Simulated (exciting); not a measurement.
Consider Mg3ZnO4, space group Pm-3m.

```cif
data_structure
_symmetry_space_group_name_H-M 'P 1'
_symmetry_Int_Tables_number 1
_cell_length_a 4.2801
_cell_length_b 4.2801
_cell_length_c 4.2801
_cell_angle_alpha 90.000
_cell_angle_beta 90.000
_cell_angle_gamma 90.000
_cell_volume 78.41
loop_
_atom_site_label
_atom_site_type_symbol
_atom_site_fract_x
_atom_site_fract_y
_atom_site_fract_z
_atom_site_occupancy
Zn1 Zn 0.00000 0.00000 0.00000 1
Mg2 Mg 0.50000 0.50000 0.00000 1
Mg3 Mg 0.50000 0.00000 0.50000 1
Mg4 Mg 0.00000 0.50000 0.50000 1
O5 O 0.00000 0.50000 0.00000 1
O6 O 0.00000 0.00000 0.50000 1
O7 O 0.50000 0.50000 0.50000 1
O8 O 0.50000 0.00000 0.00000 1
```

Absorber: atom 5, with 1 Zn at 2.14 Å, 3 Mg at 2.14 Å, 1 Zn at 2.14 Å and 1 Mg at 2.14 Å (octahedral, site symmetry 4/mmm). Method: exciting, all-electron LAPW+lo, LDA, exchange and screened direct term (singlet BSE), 4×4×4 shifted k points, 28 conduction bands, |G+q| up to 3 bohr⁻¹, full RPA screening with nempty = 55, Lorentzian half width 0.45 eV.

Question: Predict the O K near-edge structure at this level.

Bound core exciton? Undecided on this mesh: the first bright state (over 5 % of the brightest) lies at 0.37 eV from the Kohn–Sham onset and at -0.18 eV from the lowest bare transition of its own mesh; weaker or dark states reach down to -0.23 eV. Maxima (height): 1.3 eV (0.60), 3.4 eV (1.00), 5.3 eV (0.80) and 11.9 eV (0.31).

Energy from the Kohn–Sham onset, core level to the lowest empty state found on the meshes used; Im ε in relative units:

| E (eV) | Im ε |
| --- | --- |
| -3.0 | 0.02 |
| -2.5 | 0.03 |
| -2.0 | 0.03 |
| -1.5 | 0.04 |
| -1.0 | 0.06 |
| -0.5 | 0.10 |
| 0.0 | 0.18 |
| 0.5 | 0.33 |
| 1.0 | 0.52 |
| 1.5 | 0.57 |
| 2.0 | 0.59 |
| 2.5 | 0.61 |
| 3.0 | 0.74 |
| 3.5 | 1.00 |
| 4.0 | 0.78 |
| 4.5 | 0.67 |
| 5.0 | 0.73 |
| 5.5 | 0.79 |
| 6.0 | 0.70 |
| 6.5 | 0.68 |
| 7.0 | 0.54 |
| 7.5 | 0.39 |
| 8.0 | 0.26 |
| 8.5 | 0.17 |
| 9.0 | 0.13 |
| 9.5 | 0.11 |
| 10.0 | 0.10 |
| 10.5 | 0.12 |
| 11.0 | 0.16 |
| 11.5 | 0.23 |
| 12.0 | 0.31 |
| 12.5 | 0.26 |
| 13.0 | 0.21 |
| 13.5 | 0.17 |
| 14.0 | 0.14 |
| 14.5 | 0.12 |
| 15.0 | 0.11 |
| 15.5 | 0.10 |
| 16.0 | 0.10 |
| 16.5 | 0.11 |
| 17.0 | 0.11 |

With 64 k points the binding energies are rough, and fine structure above the first lines is partly noise of the mesh. Exchange and the short-range direct term aren't converged in the kernel cutoff. The zero comes from the unshifted 3×3×3 ground-state mesh; it is exact only where the band minimum lies on that mesh. The Kohn–Sham onset, 503 eV, is no photon energy: the scale needs a rigid shift. No quasiparticle correction widens the gap or stretches the bands. Vibrations and energy-dependent lifetimes are left out. The structure is a Materials Project entry, computed there, and may be a hypothetical form.

What the underlying runs cost (exciting, LDA, LAPW, Mg3ZnO4, 8 atoms), all on 4 MPI ranks of Intel Xeon at 2.70GHz, shared host:

| run | k-mesh | empty bands | wall time |
| --- | --- | --- | --- |
| SCF | 3×3×3 | – | 50 s |
| core-level BSE, from stored matrix elements | 4×4×4 | 28 | 20 min |

Each time is that of one step. Some steps read the files of earlier runs, which need not all be listed here.

[Banner, clock and machine lines of the logs are left out without a mark of their own.]

[Logs are printed without paths, hosts, clocks, repeated set-up lines and the standing remarks that a program may print on its own settings, such as how far it seeks lower states.]

[Hosts, paths, dates, database ids (printed as entryN), source tags and the programs' standing remarks are cut or masked in the printed files.]
